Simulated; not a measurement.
# Quasiparticle gap of HfS2 (layers cut from the bulk crystal), part 2 of 2

Aim: the quasiparticle gap of HfS2 (layers cut from the bulk crystal), starting from PBE.

PBE, then G0W0 on it, plane waves, PAW. Known limits of the many-body steps: not at the basis limit; coarse mesh for a sheet; no spin-orbit coupling.

So far. Step 3 (Bands along the symmetry lines): The gap is indirect, with the least direct gap 0.81 eV higher.

**4. The quasiparticle correction**

G0W0 replaces the xc potential by the self-energy, built once from these orbitals. Only a window of levels is corrected, while the sums run over the empty bands that the input names. This step takes PAW set soft_1 files.

This step: G0W0 on PBE, plane waves, PAW; PAW set soft_1.

The input, input.yaml:

```yaml
crystal:
  lattice:
    - [3.6146916318, 0.0, 0.0]
    - [-1.8073458159, 3.13041478, 0.0]
    - [0.0, 0.0, 52.1]
  atoms:
    - { symbol: S, position: [0.3333333333, 0.6666666667, 0.3613038786] }
    - { symbol: Hf, position: [0.0, 0.0, 0.3892442734] }
    - { symbol: S, position: [0.6666666667, 0.3333333333, 0.4171351214] }
    - { symbol: S, position: [0.3333333333, 0.6666666667, 0.4721230365] }
    - { symbol: Hf, position: [0.0, 0.0, 0.5] }
    - { symbol: S, position: [0.6666666667, 0.3333333333, 0.5278769635] }
    - { symbol: S, position: [0.3333333333, 0.6666666667, 0.5828648786] }
    - { symbol: Hf, position: [0.0, 0.0, 0.6107557266] }
    - { symbol: S, position: [0.6666666667, 0.3333333333, 0.6386961214] }
  periodic: [true, true, false]
kpoints:
  mp_grid: { grid: [6, 6, 1] }
hamiltonian:
  xc: pbe
  pseudopotentials: { kind: paw, paw: { folder: soft_1 } }
scf:
  occupations: { method: fixed }
  convergence: { dr2_threshold: 1.0e-10 }
gw:
  n_empty_bands: 473
  ecut_chi: 50.0
  qp_bands: [v3, c3]
  qp_kpoints: band_edges
  screening: { model: contour_deformation }
```

Launch:

```
dft run input.yaml --threads 4 --pin off --max-ram 17510MiB --backend cpu --events-out ev --progress --plain --runs-dir out
```

Numbers of over 12 decimals in the logs are rounded to 6 here.

Output:

```text
[...]
Crystal: 9 atoms, lattice volume = 589.537 Å³
Basis set: ecut = 420 eV, 11407 PW (Γ)
Bands: 69, of which v1, the nominal top of the filled ones, is band 57 counted from 1 (56 counted from 0)
Symmetry: 12 space group operations
[...]
k-points: 7 of 36
[...]
SCF iter   1: F=—  HF=-52595.586734 eV  |F-HF|=—  |Δ(HF+E_count)|=         —  Δρ=3.07e-2  dr2=8.86e0  ethr=3.10e-3  ⟨swp⟩=7.0  Hψ=2342  notcnv=0  defer=59
[...]
SCF iter  14: F=-52592.986583 eV  HF=-52592.986583 eV  |F-HF|=5.09e-11  |Δ(HF+E_count)|=  5.24e-10  Δρ=8.52e-8  dr2=3.94e-11  ethr=1.00e-12  ⟨swp⟩=26.7  Hψ=3558  notcnv=0
SCF 1 converged in 14 iterations: F = -52592.986583 eV  dr2 = 3.94e-11
[...]
G₀W₀ screening: q 1/7
[... further progress lines ...]
SCF converged after 14 iterations
Free energy (F): -52592.986583 eV
[...]
Internal energy: -52592.986583 eV  (E = F + TS)
E sigma→0 (E₀):  -52592.986583 eV
Fermi energy:    -6.311982 eV
[...]
--- Band table (eV; the first three rows and the last of 7) ---
  k-point 0: bands = [... 53 lower, -6.3600, -6.3600, -6.3120, -6.3120, -4.3221, -4.3221, -4.2937, -4.2937, ... 8 higher]
  k-point 1: bands = [... 53 lower, -6.9479, -6.8781, -6.7997, -6.4283, -4.4609, -4.4341, -4.4244, -3.5345, ... 8 higher]
  k-point 2: bands = [... 53 lower, -7.4009, -7.3169, -7.2805, -6.9499, -5.0063, -4.9526, -4.9112, -2.6388, ... 8 higher]
  k-point 6: bands = [... 53 lower, -8.1798, -8.1165, -8.1165, -7.9644, -3.6191, -3.5288, -3.4623, -2.9004, ... 8 higher]
--- G₀W₀: contour deformation, 7 samples at zero and on the imaginary axis and 1 off it, 36 q-points, 473 empty bands' worth ---
  eigenvalues of the whole cell's RPA ε∞ on this k-mesh (on a slab, of 1 + 4πα/V) = 1.2673, 4.6833, 4.6833; static W/v taken at q = 0 is 0.348039
  bands read: the sum over 530 bands ends inside a degenerate multiplet in 2 slots, whose members it reads at an even weight; the widest, k=0: bands 530 to 531 (counted from 1) at 1/2 each
  gw.qp_kpoints: band_edges: 4 of 7 stored k-points solved, in 1 pass; an edge of the gap read off the rows below is read off those points alone
    valence top: of the k-points left out ik 4 came nearest to being solved in a further pass, in band 57 (counted from 1, as in the quasiparticle table): it holds the edge there only if its correction is more favourable than any solved in that band by at least 0.569 eV; those differ by 0.086 eV
    conduction bottom: of the k-points left out ik 5 came nearest to being solved in a further pass, in band 58 (counted from 1, as in the quasiparticle table): it holds the edge there only if its correction is more favourable than any solved in that band by at least 0.874 eV; those differ by 0.148 eV
    ik  band        ε_KS         Σx   Σc(E_QP)       V_xc       Z   E_QP_lin       E_QP  E_QP is
     0    55     -6.3600   -18.6286     2.0720   -16.3385  0.7420    -6.5793    -6.5781  root
     0    56     -6.3120   -18.6680     2.0625   -16.4069  0.7447    -6.5114    -6.5106  root
     0    57     -6.3120   -18.6680     2.0625   -16.4069  0.7447    -6.5114    -6.5106  root
     0    58     -4.3221   -10.7325    -4.3533   -15.8535  0.7485    -3.5362    -3.5544  root
     0    59     -4.3221   -10.7325    -4.3533   -15.8535  0.7485    -3.5362    -3.5544  root
     0    60     -4.2937   -10.7707    -4.3476   -15.9090  0.7449    -3.4824    -3.5029  root
     1    55     -6.8781   -18.1884     2.0032   -15.9598  0.7406    -7.1048    -7.1036  root
     1    56     -6.7997   -17.9996     2.2917   -15.4215  0.7316    -7.0885    -7.0862  root
     1    57     -6.4283   -18.2393     2.1691   -15.8662  0.7385    -6.6333    -6.6323  root
     1    58     -4.4609   -10.4705    -4.1100   -15.2914  0.7502    -3.7347    -3.7500  root
     1    59     -4.4341   -10.4790    -4.1253   -15.3370  0.7464    -3.6843    -3.7014  root
     1    60     -4.4244   -10.4767    -4.1404   -15.3414  0.7472    -3.6835    -3.7001  root
     2    55     -7.3169   -18.4245     2.3510   -15.7787  0.7354    -7.6144    -7.6117  root
     2    56     -7.2805   -17.9961     2.4757   -15.2037  0.7228    -7.6007    -7.5972  root
     2    57     -6.9499   -18.2438     2.3518   -15.6429  0.7322    -7.2006    -7.1989  root
     2    58     -5.0063   -10.0791    -3.8420   -14.5630  0.7539    -4.3536    -4.3645  root
     2    59     -4.9526   -10.1659    -3.7900   -14.6247  0.7505    -4.2714    -4.2839  root
     2    60     -4.9112   -10.3081    -3.7721   -14.7418  0.7518    -4.2380    -4.2498  root
     3    55     -7.4095   -18.6125     2.5386   -15.7316  0.7305    -7.7553    -7.7518  root
     3    56     -7.3118   -18.6902     2.5131   -15.8619  0.7353    -7.6299    -7.6270  root
     3    57     -7.2454   -18.2258     2.4628   -15.4782  0.7293    -7.5326    -7.5302  root
     3    58     -5.2089   -10.2131    -3.6575   -14.4905  0.7541    -4.5793    -4.5890  root
     3    59     -5.1387   -10.3422    -3.6063   -14.6016  0.7503    -4.4742    -4.4857  root
     3    60     -5.1068   -10.3953    -3.6085   -14.6464  0.7522    -4.4536    -4.4643  root
```

Wall time 6 min (4 threads of Arm Neoverse V2, shared host); peak memory 4.7 GiB.

This step gave:

* bands summed: 530
* plane waves in the screening matrix: 469
* q-points in the mesh: 36
* G0W0 gap on the mesh: 1.922 eV
* k of the valence top: 0, 0, 0
* k of the conduction bottom: 0, -0.5, 0
* starting gap on the mesh: 1.103 eV
* Z at the valence top: 0.7447
* Z at the conduction bottom: 0.7541
* least direct G0W0 gap on the computed points: 2.834 eV

The gap on the mesh goes from 1.10 eV to 1.92 eV, a correction of +0.82 eV. Between the two edge states, bare exchange in place of the xc potential would open the gap by 6.54 eV, and correlation takes back 5.72 eV.

Limits: finite bands, cutoff and mesh; coarse mesh for a sheet; no spin-orbit coupling. v1 is the top filled band, c1 the lowest empty one. Levels before and after the correction, in eV, zero at the valence-band top of each column:

|  | conduction bottom | valence top |
| --- | --- | --- |
| Kohn-Sham | 1.10 | 0.00 |
| G0W0 | 1.92 | 0.00 |

|  | level | occupation | energy (eV) |
| --- | --- | --- | --- |
| Kohn-Sham | Γ v3 | 2 | -0.048 |
| Kohn-Sham | Γ v2-v1 | 2 | 0.000 |
| Kohn-Sham | Γ c1-c2 | 0 | 1.990 |
| Kohn-Sham | Γ c3 | 0 | 2.018 |
| Kohn-Sham | (0 -0.5 0) v3 | 2 | -1.098 |
| Kohn-Sham | (0 -0.5 0) v2 | 2 | -1.000 |
| Kohn-Sham | (0 -0.5 0) v1 | 2 | -0.933 |
| Kohn-Sham | (0 -0.5 0) c1 | 0 | 1.103 |
| Kohn-Sham | (0 -0.5 0) c2 | 0 | 1.173 |
| Kohn-Sham | (0 -0.5 0) c3 | 0 | 1.205 |
| G0W0 | Γ v3 | 2 | -0.068 |
| G0W0 | Γ v2-v1 | 2 | 0.000 |
| G0W0 | Γ c1-c2 | 0 | 2.956 |
| G0W0 | Γ c3 | 0 | 3.008 |
| G0W0 | (0 -0.5 0) v3 | 2 | -1.241 |
| G0W0 | (0 -0.5 0) v2 | 2 | -1.116 |
| G0W0 | (0 -0.5 0) v1 | 2 | -1.020 |
| G0W0 | (0 -0.5 0) c1 | 0 | 1.922 |
| G0W0 | (0 -0.5 0) c2 | 0 | 2.025 |
| G0W0 | (0 -0.5 0) c3 | 0 | 2.046 |

How the two edges are built up, in eV (the quasiparticle level is the starting level plus Σx plus Σc less Vxc):

| run | edge | start | Σx | Σc | Vxc | Z | QP |
| --- | --- | --- | --- | --- | --- | --- | --- |
| G0W0 | valence top | -6.31 | -18.67 | 2.06 | -16.41 | 0.74 | -6.51 |
| G0W0 | conduction bottom | -5.21 | -10.21 | -3.66 | -14.49 | 0.75 | -4.59 |

**5. Spin-orbit coupling**

The many-body steps leave out spin-orbit coupling, so its effect is taken from a two-component run, with twice the bands.

This step: DFT, PBE with spin-orbit coupling, plane waves, PAW; PAW set soft_1.

Changes to input.yaml since step 4:

```diff
@@ -18,13 +18,25 @@
   mp_grid: { grid: [6, 6, 1] }
+  band_path:
+    path:
+      - [0.0, 0.0, 0.0]
+      - [0.5, 0.0, 0.0]
+      - [0.3333333333, 0.3333333333, 0.0]
+      - [0.3, 0.0, 0.0]
+    npoints: 1
 hamiltonian:
   xc: pbe
-  pseudopotentials: { kind: paw, paw: { folder: soft_1 } }
+  pseudopotentials: { kind: paw_fr, paw: { folder: soft_1 } }
 scf:
-  occupations: { method: fixed }
-  convergence: { dr2_threshold: 1.0e-10 }
-gw:
-  n_empty_bands: 473
-  ecut_chi: 50.0
-  qp_bands: [v3, c3]
-  qp_kpoints: band_edges
-  screening: { model: contour_deformation }
+  occupations: { method: fermi_dirac, width: 0.02 }
+  n_extra_bands: 14
+magnetization:
+  noncollinear: true
+  spin_orbit: true
+output:
+  eigenvalues: true
+  forces: true
+  stress: true
+  write_density: true
+  write_potential: true
+  elf: true
+  volumetric_format: npy
```

Output:

```text
[...]
non-collinear run that drives no moment, with spin-orbit: no starting moment large enough to seed its density (crystal.atoms[].spin), no starting occupations that ask for one, no magnetisation constraint and no magnetic field, so the semilocal B_xc is pinned to zero
Crystal: 9 atoms, lattice volume = 589.537 Å³
Basis set: ecut = 420 eV, 11407 PW (Γ), exchange–correlation on 50×50×720 points (8 copies of the dense FFT grid, shifted against one another)
Bands: 128, of which v1, the nominal top of the filled ones, is band 114 counted from 1 (113 counted from 0)
Symmetry: 12 space group operations + 12 with time reversal
[...]
k-points: 7 of 36
Projection manifold: j_resolved (fully-relativistic pseudo-atomic orbitals)
[...]
SCF iter   1: F=—  HF=-52651.509989 eV  |F-HF|=—  |Δ(HF+E_count)|=         —  Δρ=3.07e-2  dr2=8.79e0  dr2_m=0.00e0 (ungated)  ethr=3.10e-3  |M|=0.00e0 ∫|m|=0.00e0 μB  |m|>n=0.0e0 m-floor=0.0e0 τ_xc=0.0e0  β_m=0.30  ⟨swp⟩=10.6  Hψ=3035  notcnv=0
[...]
spin=Noncollinear: Resta preconditioning applied to the charge; magnetization (m_x, m_y, m_z) channels mix plain (no charge-response kernel on spin).
SCF iter   2: F=—  HF=-52649.546595 eV  |F-HF|=—  |Δ(HF+E_count)|=    1.96e0  Δρ=1.78e-2  dr2=2.42e0  dr2_m=0.00e0 (ungated)  ethr=3.10e-3  |M|=0.00e0 ∫|m|=0.00e0 μB  |m|>n=0.0e0 m-floor=0.0e0 τ_xc=0.0e0  β_m=0.45  ⟨swp⟩=4.6  Hψ=984  notcnv=0  defer=44
[...]
site 5: m = (+0.0000, +0.0000, +0.0000) μB, |m| = 0.0000 μB  (R = 1.05 Å)
  site 6: m = (+0.0000, +0.0000, +0.0000) μB, |m| = 0.0000 μB  (R = 1.05 Å)
  site 7: m = (+0.0000, +0.0000, +0.0000) μB, |m| = 0.0000 μB  (R = 1.05 Å)
  site 8: m = (+0.0000, +0.0000, +0.0000) μB, |m| = 0.0000 μB  (R = 1.05 Å)
Free energy (F): -52648.951342 eV
[...]
Internal energy: -52648.951342 eV  (E = F + TS)
E sigma→0 (E₀):  -52648.951342 eV
Fermi energy:    -5.733604 eV
[...]
--- Forces (eV/Å), atoms counted from 1 ---
  atom   1  S      0.00000000     0.00000000    -0.07552568
  atom   2  Hf     0.00000000    -0.00000000    -0.07493728
  atom   3  S     -0.00000000    -0.00000000    -0.04824882
  atom   4  S      0.00000000     0.00000000     0.03326693
  atom   5  Hf     0.00000000    -0.00000000     0.00000000
  atom   6  S      0.00000000    -0.00000000    -0.03326693
  atom   7  S     -0.00000000     0.00000000     0.04824882
  atom   8  Hf    -0.00000000     0.00000000     0.07493728
  atom   9  S      0.00000000    -0.00000000     0.07552568
  max |Σ_I F_I| component: 1.39e-17 eV/Å
--- 2D stress c σ (N/m, compression-positive) ---
        3.777935       0.000000       0.000000
        0.000000       3.777935       0.000000
        0.000000       0.000000       0.000000
  P = ½ c Tr σ = 3.7779 N/m
--- Band table (eV; the first three rows and the last of 7) ---
  k-point 0: bands = [... 110 lower, -6.2928, -6.2928, -6.2432, -6.2432, -4.3339, -4.3339, -4.3128, -4.3128, ... 10 higher]
  k-point 1: bands = [... 110 lower, -6.7723, -6.7723, -6.4212, -6.4212, -4.4577, -4.4577, -4.4322, -4.4322, ... 10 higher]
  k-point 2: bands = [... 110 lower, -7.2375, -7.2375, -6.9311, -6.9311, -4.9999, -4.9999, -4.9465, -4.9465, ... 10 higher]
  k-point 6: bands = [... 110 lower, -8.1082, -8.1082, -7.9456, -7.9456, -3.6212, -3.6212, -3.5341, -3.5341, ... 10 higher]
[key lines of the parts left out:]
SCF converged after 11 iterations
Magnetization: |M| = 0.0000 μB,  M = (+0.0000, +0.0000, +0.0000) μB
```

Run time: 89 s. Hardware: 4 threads; peak memory 4 GiB; 5.8 min of CPU time.

This step gave:

* gap: 1.040 eV
* valence top at: Γ
* conduction bottom at: M
* least direct gap: 1.907 eV
* cell height: 52.10 Å
* thickness between outer atoms: 14.45 Å
* ionisation potential (top face): 6.243 eV
* electron affinity (top face): 5.203 eV

The gap stands −0.06 eV against PBE.

With spin-orbit coupling the PBE gap goes from 1.103 eV to 1.040 eV, a change of −0.063 eV, read at the same corners and edge points and on the mesh. Added to the G0W0 gap, 1.922 eV, it gives 1.859 eV.

**6. Summary of results**

| Quantity | Value |
| --- | --- |
| PBE gap | 1.10 eV, indirect |
| G0W0 gap on the mesh | 1.92 eV, from k = Γ to k = (0.000, -0.500, 0.000) |
| with the spin-orbit change | 1.86 eV |
| GW settings | 6×6×1 mesh, 473 empty bands, screening to 50 eV, PAW set soft_1 files |
| known limits | not at the basis limit; coarse mesh for a sheet |

**Reading.** G0W0 changes the gap by +0.82 eV, from 1.10 eV to 1.92 eV on the mesh: the valence edge shifts by −0.20 eV and the conduction edge by +0.62 eV on the run's own scale; in a sheet such absolute shifts are far from their band limit. Z is 0.74 and 0.75 at the edges, as usual for well-defined quasiparticles. The GW step took 6 min, about 27 times the 13 s of the PBE step. The run is at finite bands, cutoff and mesh; with a second rung (255 bands and 28 eV gave 1.91 eV, 530 bands and 50 eV 1.92 eV), a line in one over the bands estimates the limit at 1.93 eV on this mesh. The mesh in the plane is coarse for a sheet; gap and any exciton binding can still move on denser ones.

[Paths, hosts, dates, memory and timing lines, banners, echoed tables and standing remarks are left out of the program output.]

[Logs are printed without paths, hosts, clocks, repeated set-up lines and the standing remarks that a program may print on its own settings, such as how far it seeks lower states.]

[Runs of the session that timed out or met a known fault of the program may be left out.]

[Cells called generated may have been cut or substituted from an entry of the Crystallography Open Database or the Materials Project.]

[Hosts, paths, dates, database ids (printed as entryN), source tags and the programs' standing remarks are cut or masked in the printed files.]
